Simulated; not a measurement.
# The substitutional impurity S_P in BP (F-43m) at charge −1, part 2 of 2

Wanted: the geometry of S_P at charge −1 in BP (F-43m), and the states that it brings. We take a cell of 54 host atoms with 1 P taken out and 1 S put in.

Plane-wave PAW DFT, r2SCAN; relaxation and single points of a defect supercell at fixed charge in a uniform background.

So far: Starting point; Relaxation, r2SCAN.

## 3. Levels and charges at this geometry

Level of this step: plane-wave PAW DFT, r2SCAN; single point of a charged defect supercell on the structure relaxed with r2SCAN; PAW set soft_1.

This run also reports how far each state near the gap is spread.

qm1.point/input.yaml

```yaml
crystal:
  checkpoint: "../qm1.relax.run"
  host: checkpoint
total_charge: -1
basis:
  ecutwfc: 500
  xc_grid: 2
hamiltonian:
  xc: r2scan
  pseudopotentials: { kind: paw, paw: { folder: soft_1 } }
kpoints:
  mp_grid: { grid: [2, 2, 2], shift: [0.5, 0.5, 0.5] }
scf:
  occupations: { method: fixed }
  max_iter: 100
output:
  forces: true
  eigenvalues: true
  charged_corrections:
    epsilon: 9.31
    static_epsilon: 9.42
    defect_position: [0.25, 0.583333, 0.583333]
  eigenstates: { localisation: true }
  populations: true
  band_densities: [{ bands: [v1, v1] }, { bands: [c1, c1] }]
  write_density: true
  write_potential: true
  volumetric_format: npy
checkpoint:
  read: "../qm1.relax.run"
  write: "../qm1.point.run"
  compress: false
  write_wavefunctions: false
  write_every: 100000
```

Started as:

```bash
> dft run input.yaml --threads 4 --pin off --max-ram 7536MiB --backend cpu --events-out ev --progress --plain --runs-dir out
```

Numbers of over 12 decimals in the logs are rounded to 6 here.

Log:

```text
[...]
crystal.checkpoint: the structure is that of <dir>, a `relax` run, at its step 5: its result, under r2scan at a charge of -1 e; 54 atoms read, 0 with a starting moment; crystal.structure_sha256 for this input is
[...]
Crystal: 54 atoms, lattice volume = 630.129 Å³
Basis set: ecut = 500 eV, 16049 PW (Γ), exchange–correlation on 144×144×144 points (8 copies of the dense FFT grid, shifted against one another)
Bands: 163, of which v1, the nominal top of the filled ones, is band 109 counted from 1 (108 counted from 0)
Symmetry: 1 space group operations
[...]
k-points: 4 of 8 (time reversal used)
[...]
Stability of the state it starts from, as read at its close in the unpolarized treatment: not read negative (Ritz values of 1 − χ₀K, real part plus size of imaginary part, from 1.0 to 1.7, by its mixing steps under no symmetry)
[...]
SCF iter   1: F=—  HF=-24884.362448 eV  |F-HF|=—  |Δ(HF+E_count)|=         —  Δρ=1.04e-6  dr2=6.01e-9  dr2_τ=1.12e-10  ethr=8.73e-12  ⟨swp⟩=3.0  Hψ=1533  notcnv=0
[...]
SCF iter   2: F=-24884.362448 eV  HF=-24884.362448 eV  |F-HF|=1.51e-9  |Δ(HF+E_count)|=   2.39e-9  Δρ=6.62e-7  dr2=2.46e-9  dr2_τ=4.05e-11  ethr=2.75e-12  ⟨swp⟩=8.2  Hψ=3191  notcnv=0
SCF 1 converged in 2 iterations: F = -24884.362448 eV  dr2 = 2.46e-9
[...]
SCF converged after 2 iterations
Free energy (F): -24884.362448 eV
[...]
Internal energy: -24884.362448 eV  (E = F + TS)
E sigma→0 (E₀):  -24884.362448 eV
Fermi energy:    10.853475 eV
[...]
--- Forces (eV/Å), atoms counted from 1 ---
  atom   1  B     -0.00087001    -0.00164508     0.00259690
  atom   2  P      0.00082533    -0.00353801     0.00409800
  [... 7 atoms left out ...]
  atom  10  S     -0.00331593     0.01780845    -0.00404115
  [... 1 atom left out ...]
  atom  12  P      0.00289093     0.00656099    -0.00387911
  [... 1 atom left out ...]
  atom  14  P     -0.00184385    -0.00582814     0.00950312
  [... 1 atom left out ...]
  atom  16  P      0.00475123    -0.00088818     0.00402336
  atom  17  B      0.00277187    -0.00068800     0.00588925
  [... 8 atoms left out ...]
  atom  26  P     -0.01010091     0.00125571     0.00643180
  [... 1 atom left out ...]
  atom  28  P     -0.00293582     0.00549321     0.00101746
  atom  29  B      0.00471550    -0.00419410    -0.00092466
  [... 3 atoms left out ...]
  atom  33  B      0.00479329     0.00204892     0.00244043
  [... 1 atom left out ...]
  atom  35  B      0.00157014    -0.00261907     0.00103650
  [... 19 atoms left out ...]
  max |Σ_I F_I| component: 4.93e-3 eV/Å
--- Charged-cell corrections in eV (Makov–Payne, q = -1.000 e, ε = 9.310 of the electrons, 9.420 with the ions) ---
[...]
E_corr1          = +0.260537  (monopole, q²α_M/2εL)
  F Makov-Payne    = n/a  (the rows are of the electrons' constant alone; dft place-levels tells what screens the charge)
[...]
--- Band table (eV) ---
[...]
[... further k-points left out ...]
--- Löwdin populations: 54 sites ---
  site symbol       q [e]
     0      B      3.6554
     1      P      4.3125
  [... 7 atoms left out ...]
     9      S      5.3245
  [... 1 atom left out ...]
    11      P      4.3163
  [... 1 atom left out ...]
    13      P      4.3101
  [... 1 atom left out ...]
    15      P      4.3163
    16      B      3.5871
  [... 8 atoms left out ...]
    25      P      4.3103
  [... 1 atom left out ...]
    27      P      4.3163
    28      B      3.5866
  [... 3 atoms left out ...]
    32      B      3.5871
  [... 1 atom left out ...]
    34      B      3.5774
  [... 19 atoms left out ...]
  spilling = 0.009535 (of n_electrons = 218.000000)
--- Band densities, each state counted as filled ---
  window                                       electrons  max residual (eV)  cut levels
  bands: [v1, v1]                               2.000000             3.4e-9           0
  bands: [c1, c1]                               2.000000             2.1e-5           0
```

Elapsed: 30 s, on 4 threads of Arm Neoverse V1, shared host; peak memory 2.6 GiB; 1.9 min of CPU time.

From eigenstates.tsv, first k-point; energies on the run's zero. The participation number counts the atoms that a state is spread over, of 54; bands count from 0.

```
spin  band  energy (eV)  occupation  participation  largest share on  share
both   103        7.978        2.00           52.0               B15   0.03
both   104        7.978        2.00           52.0               B27   0.03
both   105        8.188        2.00           51.5                B9   0.03
both   106        8.922        2.00           52.1                B9   0.02
both   107        8.922        2.00           52.1                B9   0.02
both   108       10.799        2.00           40.8               S10   0.05
both   109       10.985        0.00           51.2               S10   0.04
both   110       10.986        0.00           51.3               S10   0.04
both   111       11.152        0.00           42.8               S10   0.07
both   112       11.343        0.00           49.6               B29   0.04
both   113       11.343        0.00           49.7               B33   0.03
```

Under r2SCAN at the first k-point of a 2×2×2 shifted mesh, the highest filled state is spread over 41 of 54 atoms, and the lowest empty one, 0.19 eV above it, is spread over 51 of 54 atoms.

Valence electrons by atom (Löwdin), nearest atoms first, with the excess over far atoms of the same element, which can also hold differences between inequivalent host sites (the log counts sites from 0):

```
atom  distance from the centre (Å)  electrons  excess
 S10                          0.01      5.324       -
 B35                          1.98      3.577  -0.077
 B33                          2.01      3.587  -0.067
 B29                          2.01      3.587  -0.068
 B17                          2.01      3.587  -0.067
 P28                          3.20      4.316   0.003
 P16                          3.20      4.316   0.003
 P12                          3.20      4.316   0.003
```

Smooth density of the highest filled band in the ac plane at fractional y = 0.583, through the centre, with atoms of P and S within 0.45 Å of it.

Ten steps, logarithmic in the rise over the least value, from '_' (0.07 × 1e-2 Å⁻³) to '@' (3.40 × 1e-2 Å⁻³), each cell a mean:
```
::::::--==============--------------====++++++==--::..
--::----====::::----::::--++==..__--------==++++::__::
++++++++****++--------::--++**++::--------==++##**--++
******++******==--====----==++**==--==----==++****++++
**##******++++==::========--======----========++++==--
**####**++++==--::==++++====--------============--::::
**####**++++==--::==++++++==--::--============----::::
++****++++****++==--==========----========--====--::::
--++====**######**==::::::--------======----====--::::
----::==%%@@##**##++----==++++::::====--::--++++::__--
==----==##@@@@%%##**++==++****++::==++------++**++::--
========**%%@@%%##**++++++******====++++======++**==--
==++======++****++++********++++----++++++==========--
==++++====--::::==**####****++==::--++++++====----::--
==++++++====----++**######****==::--++**++++==--::::::
--============--==++**********++::::==++++====--::....
..::------------::::::::--==++==::::--==--------::....
....::--====::..::::::::--++++--__::--::::--====::__..
--::--==++**++----==----==**##**----==------++**++::::
====--====++**++==========++****++++++========++++==--
================----==============++**++++========----
++++++++==--------==========------++**##**++==----::--
++****++++==----============--::--++######**++==--::==
==++++++++++==--========--====----==++**##**++==------
```
Columns run along a (9.6 Å), rows up along c (9.6 Å). Atoms in or near the plane, at fractional coordinates: P at (0.25, 0.25), S at (0.25, 0.58), P at (0.25, 0.92), P at (0.58, 0.25), P at (0.58, 0.58), P at (0.58, 0.92), P at (0.92, 0.25), P at (0.92, 0.58), P at (0.92, 0.92).

Smooth density of the lowest empty band in the ac plane at fractional y = 0.583, through the centre, with atoms of P and S within 0.45 Å of it.

Ten steps, logarithmic in the rise over the least value, from '_' (0.04 × 1e-2 Å⁻³) to '@' (4.69 × 1e-2 Å⁻³), each cell a mean:
```
++**++==::::==++==--::::::::::::====--::::..------==++
------::::::..::----::____::--..::----..__..----::::==
==::....--++++--==++==--::--==--..::::..::--++++++::==
++==--::--++**++==++++++==------::::::::--==++++++--==
++++++====++****++==++++++==--::..::------==++++++----
******++====++####**++++++++==::__::========++++++====
**##********++**%%%%**++++++++==..::==++++++++**++++++
##%%##**%%@@%%****%%%%**==++++++----++****++++****==++
######++##@@@@%%****%%##**==========++****++++++++==++
######++++####%%@@**++**##**++----++******++==--::--**
######**++**##%%@@@@**++******==..==++++++++====--::++
++************##@@@@##======++==::..--==============--
--==++******++++**##**++==----::----::----============
++====++****##**********++==::..--++++==--==========++
****====++############****++--..==******==--========++
****++====**########****++++++--==++****++--==++++==++
==++++==--==++++++++++==----======++++++++----========
==========--::--==++++++======::::========------::::==
++====--====----++****++++++**++::----------======::==
++==============++****++++++++++----==--------====----
--============++++++++++++====--::::======------------
====----==++++++****++====----::__::==++++==------====
****==----++++******++++--::::....::==++++++==----==**
****++--::==****++++++==--::::::----============--==++
```
Columns run along a (9.6 Å), rows up along c (9.6 Å). Atoms in or near the plane, at fractional coordinates: P at (0.25, 0.25), S at (0.25, 0.58), P at (0.25, 0.92), P at (0.58, 0.25), P at (0.58, 0.58), P at (0.58, 0.92), P at (0.92, 0.25), P at (0.92, 0.58), P at (0.92, 0.92).

Valence density in the ac plane at fractional y = 0.583, through the centre, with atoms of P and S within 0.45 Å of it. It is the smooth field of the valence electrons, not physical close to the nuclei.

Values in units of 1e-1 e/Å³, 13 rows by 16 columns, each cell a mean:
```
5.4 4.4 7.1 4.8 5.6 6.4 4.2 6.1 6.4 4.3 7.1 4.6 5.0 7.3 3.8 6.8
4.8 2.0 2.8 4.8 4.8 5.7 2.5 2.1 4.4 4.5 5.9 3.5 1.8 3.6 4.7 5.4
5.1 1.7 0.9 2.3 5.8 6.2 2.6 1.0 1.6 4.6 6.8 3.8 1.3 1.1 3.3 6.8
4.9 3.4 3.1 3.3 3.8 4.9 4.4 3.2 2.8 3.6 5.0 4.7 3.5 2.8 3.2 4.7
5.1 4.4 8.5 9.4 9.3 6.0 4.6 6.6 6.4 5.8 6.8 4.8 5.7 7.2 5.2 7.2
4.9 2.3 4.9 8.3 7.0 8.3 2.8 3.2 5.4 2.9 5.7 3.8 2.6 5.2 3.5 4.7
5.1 1.6 1.1 3.9 8.8 7.7 2.5 1.0 2.3 5.7 7.2 3.6 1.2 1.5 4.5 7.4
5.1 3.0 1.8 2.0 3.5 4.6 3.3 2.0 1.9 3.2 5.3 4.5 2.4 1.7 2.5 4.8
5.2 5.4 6.3 5.4 6.2 5.5 5.1 6.1 5.8 5.9 6.1 5.1 5.7 6.1 5.5 6.4
5.2 3.4 5.9 4.4 3.9 6.2 3.6 4.8 6.0 2.8 6.4 4.2 3.8 6.5 2.9 5.5
4.8 1.6 1.7 4.3 6.3 6.0 2.3 1.3 3.3 5.8 6.7 3.5 1.3 2.3 5.1 6.7
5.1 2.3 1.2 1.9 4.5 5.7 3.0 1.3 1.4 3.5 5.9 4.1 1.7 1.2 2.6 5.6
5.1 4.9 4.7 4.3 5.0 5.1 4.9 4.7 4.3 4.8 5.3 5.0 4.8 4.5 4.6 5.3
```
Columns run along a (9.6 Å), rows up along c (9.6 Å). Atoms in or near the plane, at fractional coordinates: P at (0.25, 0.25), S at (0.25, 0.58), P at (0.25, 0.92), P at (0.58, 0.25), P at (0.58, 0.58), P at (0.58, 0.92), P at (0.92, 0.25), P at (0.92, 0.58), P at (0.92, 0.92).

From the caveats of place-levels on the r2SCAN run of this state at a 2×2×2 shifted mesh, each cut to its opening words:

- charge −1: it parts from the run at its places by a charge that spreads by about 2.7 Å along one vector (1.4 Å or more is wide), by its potential at epsilon 9.31, taken [...]
- charge −1: a band-filling correction moves a carrier to the host's band edge, which changes its energy by -0.327 eV
- charge −1: its alignment with the host at atomic sites is doubtful: the mean over the far sites moves by -0.1311 eV from their farther parts to their nearer, more than [...]

## 4. Results

```yaml
charge: −1
total_moment: none, the run has no spin polarisation
energy_gained_in_the_first_finished_relaxation_of_this_state_as_set_up: 1.40 eV, from the randomly displaced start
largest_displacement_from_the_ideal_sites: 0.05 Å
neighbours_of_s10: B 2.00, B 2.01, B 2.01, B 2.01, P 3.20, P 3.20, P 3.21, P 3.21, P 3.21, P 3.21, P 3.21, P 3.21, P 3.21, P 3.21 Å
move_of_s10_off_its_site: 0.01 Å
highest_filled_state_at_the_first_k_point: spread over 41 of 54 atoms
lowest_empty_state_at_the_first_k_point: 0.19 eV above it, spread over 51 of 54 atoms
```

In words: At charge −1 the cell relaxes by 1.40 eV from its start (a figure that depends in part on that start) in its first finished relaxation; after the last one (r2SCAN) atoms stand up to 0.05 Å from the ideal sites; at the first k-point the highest filled state is spread over 41 of 54 atoms and the lowest empty one lies 0.19 eV above it. place-levels (r2SCAN) holds charge −1 at 0 μB (lowest) and 2 μB (0.50 eV over the lowest), and puts (0/−1) at 1.44 eV (with band filling) above the valence top, with a gap of 1.41 eV. The energy fell by 1.400 eV from the randomly displaced start; against the sites as typed, B29 ends farthest off, by 0.05 Å, once the mean shift is taken out. Against a neutral run at the same places, place-levels reads the difference in charge as wide (2.75 Å where it is widest against the cell, wide from 1.36 Å); the carrier so read can be that of either run. Under r2SCAN at a 2×2×2 shifted mesh, the place-levels run that reads this state adds a band-filling term of -0.33 eV, which it does where it finds carriers beyond a band edge of the host. Keep in mind: r2SCAN makes the gap too small and tends to spread out bound carriers.

[Logs are printed without paths, hosts, clocks, repeated set-up lines and the standing remarks that a program may print on its own settings, such as how far it seeks lower states.]

[Hosts, paths, dates, database ids (printed as entryN), source tags and the programs' standing remarks are cut or masked in the printed files.]

[A defect's name tells the site on which it was built; relaxed atoms can leave that site.]

[For some hosts the program warned that the k-mesh of the response run may be too coarse for force constants and the static dielectric constant; such warnings are not shown here.]
